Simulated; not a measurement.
**Cost against accuracy in the optics of HfCl (model structure)**

Settings are changed, step by step, from a base run on HfCl (model structure). The structure is a model built here, which may or may not match a known phase.

Program: an electronic-structure code. Level of theory: DFT, PBE, plane-wave PAW, default files, scalar-relativistic, independent-particle optical response without local fields. Results are calculated unless marked as measured.

## Step 1: Set-up

The cell holds 4 atoms: 2 Hf and 2 Cl. Its edges and angles: a = 3.410 Å, b = 3.410 Å, c = 37.578 Å, α = 90.0°, β = 90.0°, γ = 60.0°. All Zr replaced by Hf in a single layer of ZrCl. Vacuum lies along c. The height across the vacuum is the one that the program set for its solve, not the one typed.

## Step 2: Relaxation

The structure was built or cut out here, so it is relaxed before any spectrum is computed.

This step: DFT, PBE, plane-wave PAW, default files, scalar-relativistic, relaxation.

File input.yaml:

```yaml
crystal:
  lattice:
    - [3.41, 0.0, 0.0]
    - [1.705, 2.95314663, 0.0]
    - [0.0, 0.0, 22.888944]
  atoms:
    - { symbol: Hf, position: [0.33333333, 0.33333333, 0.54550307] }
    - { symbol: Hf, position: [0.66666667, 0.66666667, 0.45449693] }
    - { symbol: Cl, position: [0.0, 0.0, 0.34951372] }
    - { symbol: Cl, position: [0.0, 0.0, 0.65048628] }
  periodic: [true, true, false]
kpoints:
  mp_grid: { grid: [9, 9, 1] }
scf:
  occupations: { method: fermi_dirac, width: 0.05 }
hamiltonian:
  xc: pbe
  pseudopotentials: { kind: paw }
output:
  forces: true
  stress: true
relax:
  f_tol: 0.02
  max_steps: 50
  cell: {}
```

On the command line:

```
$ dft run input.yaml --threads 4 --pin off --max-ram 8192MiB --backend cpu --events-out ev --progress --plain --runs-dir out
```

Numbers of over 12 decimals in the logs are rounded to 6 here.

The program printed:

```text
[...]
cell:  # Å, volume = 375.5401 Å³
    - [3.397009, 0.0, 0]
    - [1.698504, 2.941896, 0]
    - [0, 0, 37.577888]
  atoms:
    - { symbol: Hf, position: [0.333333, 0.333333, 0.335057] }
    - { symbol: Hf, position: [0.666667, 0.666667, 0.274050] }
    - { symbol: Cl, position: [2.0462156084621247e-17, 0, 0.227375] }
    - { symbol: Cl, position: [-2.0462156084621247e-17, 0, 0.381731] }
[key lines of the parts left out:]
SCF converged after 8 iterations
Free energy (F): -33606.725218 eV
Fermi energy:    -3.452945 eV
P = ½ c Tr σ = -0.0090 N/m
```

Elapsed: 16 s, on 4 threads of Intel Xeon Platinum 8559C (Emerald Rapids), shared host; peak memory 0.85 GiB.

With the open boundary the program solves in a cell lengthened to 37.6 Å along the normal; volumes below are of that cell.

Relaxation path:

```
step  energy less that of the first step (eV)  largest force component (eV/Å)  volume (Å³)
   1                                   0.0000                          5.1527       378.42
   2                                  -1.6335                          1.9920       377.80
   3                                  -2.2564                          0.9561       374.37
   4                                  -2.4591                          0.8917       369.43
   5                                  -2.5097                          0.0823       371.14
   6                                  -2.5119                          0.0350       372.16
   7                                  -2.5136                          0.0002       374.17
   8                                  -2.5138                          0.0013       375.54
  9*                                  -2.5137                          0.0013       375.54
```

Relaxation steps marked * repeat the geometry before them on a plane-wave basis chosen anew for their cell, so energy and pressure can jump there.

The run keeps the 12 symmetry operations that it works with, so distortions that break them were not tested.

```
cell as run  before  after  change
      a (Å)   3.410  3.397  -0.4 %
      b (Å)   3.410  3.397  -0.4 %
```

The atoms that moved most (Å, along periodic axes as changes of fractional coordinates times the final cell, across vacuum about the mean position):

```
atom     dx     dy      dz  length
 Cl4  0.000  0.000  -0.544   0.544
 Cl3  0.000  0.000   0.544   0.544
 Hf2  0.000  0.000  -0.105   0.105
 Hf1  0.000  0.000   0.105   0.105
```

Final coordinates:

```xyz
4
Lattice="3.3970 0.0000 0.0000 1.6985 2.9419 0.0000 0.0000 0.0000 37.5779" Properties=species:S:1:pos:R:3
Hf    1.6985    0.9806   12.5907
Hf    3.3970    1.9613   10.2982
Cl    0.0000    0.0000    8.5443
Cl    0.0000    0.0000   14.3447
```

The relaxation ends with a largest force component of 0.0013 eV/Å.

## Step 3: Spectrum

With the density converged, the vertical transitions are summed over the zone.

This step: DFT, PBE, plane-wave PAW, default files, scalar-relativistic, independent-particle optical response without local fields.

File input.yaml:

```yaml
crystal:
  lattice:
    - [3.3970085446, 0.0, 0.0]
    - [1.6985042723, 2.9418956965, 0.0]
    - [0.0, 0.0, 20.8]
  atoms:
    - { symbol: Hf, position: [0.3333333333, 0.3333333333, 0.5551083204] }
    - { symbol: Hf, position: [0.6666666667, 0.6666666667, 0.4448916796] }
    - { symbol: Cl, position: [0.0, 0.0, 0.3605679194] }
    - { symbol: Cl, position: [0.0, 0.0, 0.6394320806] }
kpoints:
  mp_grid: { grid: [12, 12, 1] }
scf:
  occupations: { method: fermi_dirac, width: 0.05 }
hamiltonian:
  xc: pbe
  pseudopotentials: { kind: paw }
output:
  optics:
    e_range: [0, 12]
    de: 0.05
    sigma: 0.05
    drude_damping: 0.03
    nscf_kmesh: { grid: [21, 21, 1] }
    bands: { spectra_wanted_up_to: 12 }
```

The program printed:

```text
[...]
Crystal: 4 atoms, lattice volume = 207.868 Å³
Basis set: ecut = 420 eV, 4089 PW (Γ)
Bands: 40, of which v1, the nominal top of the filled ones, is band 33 counted from 1 (32 counted from 0)
[...]
k-points: 19 of 144
[...]
SCF 1 converged in 11 iterations: F = -33606.723704 eV  dr2 = 7.59e-13
[...]
SCF converged after 11 iterations
Free energy (F): -33606.723704 eV
[...]
Fermi energy:    3.884284 eV
[...]
(head of the table of spectra)
# intraband_term = drude
# n_periodic_directions = 2
# eps1_interband_at_0(xx yy zz xy xz yz) = 13.939263 13.939263 4.935931 0.000000 0.000000 -0.000000
# eps1_interband_at_0_completed(xx yy zz) = 13.970043 13.970043 4.964734
# k_sum = mesh_cells
# eps2_relative_error = 0.0014
# drude_weight_relative_error = 0.0115
# eps1_interband_at_0_relative_error = 0.0064
# f_sum_interband_n_eff(xx yy zz) = 32.817589 32.817589 33.268046
# f_sum_interband_n_eff_momentum_only(xx yy zz) = 33.697178 33.697178 34.178503
# fermi_ev = 3.893667
# fermi_mp_grid = 21 21 1
# fermi_mp_shift = 0 0 0
# occupation_method = fermi_dirac
# smearing_width_ev = 5e-2
# drude_damping_ev = 3e-2
# drude_plasma_energy_squared_ev2(xx yy zz xy xz yz) = 0.829942 0.829942 0.000000 0.000000 0.000000 0.000000
# drude_plasma_energy_ev(xx yy zz) = 0.911012 0.911012 0.000000
# f_sum_intraband_n_eff(xx yy zz) = 0.125118 0.125118 0.000000
# f_sum_n_eff(xx yy zz) = 32.942707 32.942707 33.268046 of n_electrons = 66.000000
```

The job ended after 45 s (4 threads; peak memory 1.6 GiB; 2.9 min of CPU time).

This step gave:

| Quantity | Value |
| --- | --- |
| strongest absorbance peak | 6.743 eV |
| peak absorbance | 23.53 % |
| bands summed | 80 |
| spectra valid up to | 17.54 eV |
| program's estimate of the k-sum error in Im epsilon | 0.14 % |
| electrons in the f-sum | 32.94 |

The absorbance of the free sheet, E ∥ x or y has structure finer than the step of the table below, so its rows give means over 0.5 eV, whole bins alone (the curve runs from 0.3 to 12 eV). Peaks (eV: height): 3.20: 21.4, 5.70: 17.4, 6.45: 20.2, 6.75: 23.5, 7.25: 23.2, 9.50: 17.3, 11.10: 18.7.

The absorbance of the free sheet, E ∥ x or y by photon energy; means over each step:

photon energy (eV), absorbance of the free sheet, E ∥ x or y (%) and a bar from the least value:
```
      1.0        3.5 
      1.5        3.9 #
      2.0        5.2 ###
      2.5       10.9 ##############
      3.0       14.5 ######################
      3.5       13.2 ###################
      4.0        6.0 #####
      4.5        4.5 ##
      5.0        5.8 ####
      5.5       12.1 #################
      6.0       14.0 #####################
      6.5       16.7 ##########################
      7.0       18.8 ##############################
      7.5       12.4 #################
      8.0       10.5 ##############
      8.5       11.4 ###############
      9.0       10.1 #############
      9.5       14.6 ######################
     10.0       13.2 ###################
     10.5       13.6 ####################
     11.0       15.3 #######################
     11.5       15.4 #######################
```

## Step 4: Spin-orbit coupling

Does spin-orbit coupling matter here? It needs spinor wave functions, so it costs several times more.

This step: DFT, PBE, plane-wave PAW, default files, with spin-orbit coupling, independent-particle optical response without local fields.

input.yaml: that of step 3 with these lines changed.

```diff
@@ -16,3 +16,6 @@
   xc: pbe
-  pseudopotentials: { kind: paw }
+  pseudopotentials: { kind: paw_fr }
+magnetization:
+  noncollinear: true
+  spin_orbit: true
 output:
```

The program printed:

```text
[...]
Crystal: 4 atoms, lattice volume = 207.868 Å³
Basis set: ecut = 420 eV, 4089 PW (Γ)
Bands: 80, of which v1, the nominal top of the filled ones, is band 66 counted from 1 (65 counted from 0)
[...]
k-points: 19 of 144
[...]
SCF 1 converged in 13 iterations: F = -33643.996781 eV  dr2 = 3.71e-12
[...]
SCF converged after 13 iterations
Magnetization: |M| = 0.0000 μB,  M = (+0.0000, +0.0000, +0.0000) μB
[...]
Free energy (F): -33643.996781 eV
[...]
Fermi energy:    3.866454 eV
[...]
(head of the table of spectra)
# intraband_term = drude
# n_periodic_directions = 2
[...]
# eps1_interband_at_0_completed(xx yy zz) = 10.637074 10.637074 4.989517
# k_sum = mesh_cells
# eps2_relative_error = 0.0011
# drude_weight_relative_error = 0.0151
# eps1_interband_at_0_relative_error = 0.0037
# f_sum_interband_n_eff(xx yy zz) = 32.811594 32.811594 33.244908
# f_sum_interband_n_eff_momentum_only(xx yy zz) = 33.700717 33.700717 34.161832
# fermi_ev = 3.873482
# fermi_mp_grid = 21 21 1
# fermi_mp_shift = 0 0 0
# occupation_method = fermi_dirac
# smearing_width_ev = 5e-2
# drude_damping_ev = 3e-2
[...]
# drude_plasma_energy_ev(xx yy zz) = 0.802984 0.802984 0.000000
# f_sum_intraband_n_eff(xx yy zz) = 0.097205 0.097205 0.000000
# f_sum_n_eff(xx yy zz) = 32.908798 32.908798 33.244908 of n_electrons = 66.000000
```

It took 10 min on 4 threads; peak memory 4.5 GiB; 29 min of CPU time.

Read-outs, printed or worked out from the files:

* strongest absorbance peak: 7.287 eV
* peak absorbance: 21.49 %
* bands summed: 159
* spectra valid up to: 17.55 eV
* program's estimate of the k-sum error in Im epsilon: 0.11 %
* electrons in the f-sum: 32.91

The absorbance of the free sheet has structure finer than the step of the table below, so its rows give means over 0.25 eV, whole bins alone (the curve runs from 0.3 to 12 eV). Peaks (eV: height): base run 3.200: 21.4, 5.700: 17.4, 6.450: 20.2, 6.750: 23.5, 7.250: 23.2, 9.500: 17.3, 11.100: 18.7; spin-orbit coupling 2.850: 18.7, 3.150: 17.6, 5.600: 17.6, 6.450: 19.6, 6.750: 21.3, 7.300: 21.4, 11.150: 17.1.

The runs together. Absorbance of the free sheet against photon energy; means over each step:

```
photon energy (eV)  base run (%)  spin-orbit coupling (%)
              0.50          3.09                     3.44
              0.75          3.38                     3.61
              1.00          3.48                     3.65
              1.25          3.56                     3.71
              1.50          3.81                     3.95
              1.75          4.56                     4.39
              2.00          5.19                     4.95
              2.25          6.94                     7.81
              2.50          11.6                     12.5
              2.75          12.8                     10.7
              3.00          12.8                     14.3
              3.25          17.9                     14.4
              3.50          13.0                     13.8
              3.75          8.95                     9.32
              4.00          5.57                     6.12
              4.25          4.65                     4.96
              4.50          4.42                     4.57
              4.75          5.05                     5.02
              5.00          5.81                     5.62
              5.25          6.33                     6.85
              5.50          12.5                     13.8
              5.75          16.4                     14.6
              6.00          13.3                     13.7
              6.25          14.0                     13.4
              6.50          16.4                     15.9
              6.75          19.8                     19.3
              7.00          17.5                     17.4
              7.25          20.0                     19.2
              7.50          10.2                     12.2
              7.75          10.3                     10.6
              8.00          10.8                     10.2
              8.25          9.72                     10.4
              8.50          11.4                     11.1
              8.75          11.8                     11.8
              9.00          9.76                     10.0
              9.25          10.2                     10.7
              9.50          15.9                     15.5
              9.75          15.4                     14.9
             10.00          12.7                     13.7
             10.25          12.5                     12.6
             10.50          14.1                     13.6
             10.75          13.7                     14.3
             11.00          15.7                     15.2
             11.25          15.5                     16.0
             11.50          15.6                     16.5
             11.75          14.3                     13.8
```

The strongest peak goes from 6.74 to 7.29 eV, at 13 times the base run's time.

## Step 5: One more variant

In this try the input is made faulty on purpose, to show what that does.

This step: DFT, PBE, plane-wave PAW, default files, scalar-relativistic, independent-particle optical response without local fields.

input.yaml, the sections that differ from step 4:

```yaml
scf:
  occupations: { method: fermi_dirac, width: 0.05 }
  max_iter: 60
hamiltonian:
  xc: pbe
  pseudopotentials: { kind: paw }
output:
  optics:
    e_range: [0, 12]
    de: 0.05
    sigma: 0.05
    drude_damping: 0.03
    nscf_kmesh: { grid: [1, 1, 1] }
    bands: { spectra_wanted_up_to: 12 }
    kdotp_interpolation: "off"
# crystal, kpoints: as in step 4
# magnetization: removed
```

The program printed:

```text
[...]
Crystal: 4 atoms, lattice volume = 207.868 Å³
Basis set: ecut = 420 eV, 4089 PW (Γ)
Bands: 40, of which v1, the nominal top of the filled ones, is band 33 counted from 1 (32 counted from 0)
Symmetry: 12 space group operations
[...]
k-points: 19 of 144
[...]
SCF iter   1: F=—  HF=-33606.722532 eV  |F-HF|=—  |Δ(HF+E_count)|=         —  Δρ=2.85e-3  dr2=2.27e-2  ethr=1.77e-3  ⟨swp⟩=7.6  Hψ=3071  notcnv=0  defer=1
[...]
SCF iter  11: F=-33606.723704 eV  HF=-33606.723704 eV  |F-HF|=7.28e-11  |Δ(HF+E_count)|=  7.28e-11  Δρ=2.36e-8  dr2=7.59e-13  ethr=1.00e-12  ⟨swp⟩=7.8  Hψ=2554  notcnv=0
SCF 1 converged in 11 iterations: F = -33606.723704 eV  dr2 = 7.59e-13
[...]
NSCF: frozen V_eff on 1 k-points
WARN: output.optics: on 11 of the rows wanted, those up to 12.000 eV, the interband eps1 + i eps2 is not bounded in the bands left out, and is left empty along some axis. In full: what the bands over the 80 summed would add to the interband eps1 and eps2 is held between a lower and an upper bound (14 Lanczos steps). eps1_interband and eps2_interband are given on every row as the summed bands alone make them. Along an axis, on a row where the two bounds hold the interband eps1 + i eps2 to 0.5 % of its modulus, its cells (eps1_interband_completed, eps2_interband_completed) are given (a cell that is left empty reads nan in the table and null in the record). [rest of the remark cut]
SCF converged after 11 iterations
Free energy (F): -33606.723704 eV
[...]
Internal energy: -33606.717219 eV  (E = F + TS)
E sigma→0 (E₀):  -33606.720461 eV
Entropy (-TS):   -0.006486 eV (-1.621 meV/atom)
Fermi energy:    3.884284 eV
[...]
--- Band table (eV; the first three rows and the last of 19) ---
  k-point 0: bands = [... 29 lower, -0.9561, 0.2120, 1.6469, 4.0940, 4.0940, 4.6824, 4.7197, 4.7197, ... 3 higher]
  k-point 1: bands = [... 29 lower, -0.9951, 0.3378, 1.6993, 3.8292, 4.1460, 4.6736, 4.7911, 4.8375, ... 3 higher]
  k-point 2: bands = [... 29 lower, -1.1058, 0.5117, 1.8081, 3.2978, 4.3156, 4.6023, 4.9519, 5.1776, ... 3 higher]
  k-point 18: bands = [... 29 lower, -2.2499, 1.6455, 2.2826, 2.2826, 4.9967, 4.9967, 6.1496, 6.5281, ... 3 higher]
```

Wall time 2.9 s (4 threads); peak memory 0.64 GiB; 9.2 s of CPU time.

The run finished. A setting was moved off its sound value on purpose, so it serves as a test and not as the result.

The fault put into the input: one k-point with the interpolation off (output.optics.kdotp_interpolation = "off" and output.optics.nscf_kmesh.grid = [1, 1, 1]).

The cure is to go back to the base run's input.

## Step 6: Uniaxial strain, x -4.0 %

Deforming the cell changes overlaps and with them gaps and oscillator strengths.

input.yaml: that of step 5 with these lines changed.

```diff
@@ -2,4 +2,4 @@
   lattice:
-    - [3.3970085446, 0.0, 0.0]
-    - [1.6985042723, 2.9418956965, 0.0]
+    - [3.2611282028, 0.0, 0.0]
+    - [1.6305641014, 2.9418956965, 0.0]
     - [0.0, 0.0, 20.8]
@@ -14,3 +14,2 @@
   occupations: { method: fermi_dirac, width: 0.05 }
-  max_iter: 60
 hamiltonian:
@@ -24,4 +23,3 @@
     drude_damping: 0.03
-    nscf_kmesh: { grid: [1, 1, 1] }
+    nscf_kmesh: { grid: [22, 22, 1] }
     bands: { spectra_wanted_up_to: 12 }
-    kdotp_interpolation: "off"
```

The program printed:

```text
[...]
Crystal: 4 atoms, lattice volume = 199.553 Å³
Basis set: ecut = 420 eV, 3957 PW (Γ)
Bands: 40, of which v1, the nominal top of the filled ones, is band 33 counted from 1 (32 counted from 0)
[...]
k-points: 43 of 144
[...]
SCF 1 converged in 11 iterations: F = -33606.655143 eV  dr2 = 6.42e-13
[...]
SCF converged after 11 iterations
Free energy (F): -33606.655143 eV
[...]
Fermi energy:    4.135641 eV
[...]
(head of the table of spectra)
# intraband_term = drude
# n_periodic_directions = 2
[...]
# eps1_interband_at_0_completed(xx yy zz) = 11.990154 10.240399 5.066879
# k_sum = mesh_cells
# eps2_relative_error = 0.0012
# drude_weight_relative_error = 0.0112
# eps1_interband_at_0_relative_error = 0.0051
# f_sum_interband_n_eff(xx yy zz) = 32.846596 32.761128 33.282424
# f_sum_interband_n_eff_momentum_only(xx yy zz) = 33.684178 33.649917 34.177460
# fermi_ev = 4.134808
# fermi_mp_grid = 22 22 1
# fermi_mp_shift = 0 0 0
# occupation_method = fermi_dirac
# smearing_width_ev = 5e-2
# drude_damping_ev = 3e-2
[...]
# drude_plasma_energy_ev(xx yy zz) = 0.964178 1.086582 0.000000
# f_sum_intraband_n_eff(xx yy zz) = 0.134542 0.170871 0.000000
# f_sum_n_eff(xx yy zz) = 32.981139 32.931999 33.282424 of n_electrons = 66.000000
```

The job ended after 84 s (4 threads; peak memory 2.9 GiB).

Read-outs, printed or worked out from the files:

```
strongest absorbance peak                           : 3.529 eV
peak absorbance                                     : 22.15 %
bands summed                                        : 78
spectra valid up to                                 : 17.39 eV
program's estimate of the k-sum error in Im epsilon : 0.12 %
electrons in the f-sum                              : 32.98
```

The atoms keep their fractional positions in the strained cell; they aren't relaxed.

The strongest peak, at 6.74 eV before, now lies at 3.53 eV, at 1.8 times the base run's time.

(Part 1 of 2 ends here.)

[Logs are printed without paths, hosts, clocks, repeated set-up lines and the standing remarks that a program may print on its own settings, such as how far it seeks lower states.]

[Hosts, paths, dates, database ids (printed as entryN), source tags and the programs' standing remarks are cut or masked in the printed files.]
